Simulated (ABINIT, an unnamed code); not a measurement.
Planning a run of ABINIT 10.8.3 on CsHgF3 (Pm-3m). The input:

```
acell 3*1.0 Angstrom
rprim 
  4.570000000000 0.000000000000 0.000000000000
  0.000000000000 4.570000000000 0.000000000000
  0.000000000000 0.000000000000 4.570000000000
ntypat 3
znucl 55 80 9
natom 5
typat 1 2 3 3 3
xred 
  0.000000000000 0.000000000000 0.000000000000
  0.500000000000 0.500000000000 0.500000000000
  0.000000000000 0.500000000000 0.500000000000
  0.500000000000 0.000000000000 0.500000000000
  0.500000000000 0.500000000000 0.000000000000
pp_dirpath "pseudos"
pseudos "Cs.upf, Hg.upf, F.upf"
ecut 36
ngkpt 2 2 2
nshiftk 1
shiftk 0 0 0
kptopt 1
chksymbreak 0
istwfk *1
occopt 1
irdwfk 1
optdriver 3
nband 97
ecuteps 4.5
inclvkb 2
awtr 1
symchi 1
indata_prefix "in"
outdata_prefix "out"
tmpdata_prefix "tmp"
```

```sh
OMP_NUM_THREADS=1 abinit run.abi > log
```

**Question.** Estimate wall time and host memory on 1 MPI rank of Arm Neoverse N1, host not shared.

It took 97 s; on shared hardware allow 48 s to 3.2 min. Peak host memory was 0.38 GiB.

[Paths, hosts, dates, memory and timing lines, banners, echoed tables and standing remarks are left out of the program output.]

[Logs are printed without paths, hosts, clocks, repeated set-up lines and the standing remarks that a program may print on its own settings, such as how far it seeks lower states.]

[Runs of the session that timed out or met a known fault of the program may be left out.]

[Hosts, paths, dates, database ids (printed as entryN), source tags and the programs' standing remarks are cut or masked in the printed files.]

[G0W0 gaps are taken among the corrected bands and points alone; a level outside them can change the order at an edge.]

[Where the unnamed code stands beside ABINIT at settings called matched, ABINIT's density can come from a denser mesh and the files from another edition; pairs whose starting gaps differed by over 0.03 eV were left out, so agreement reads better than it is.]
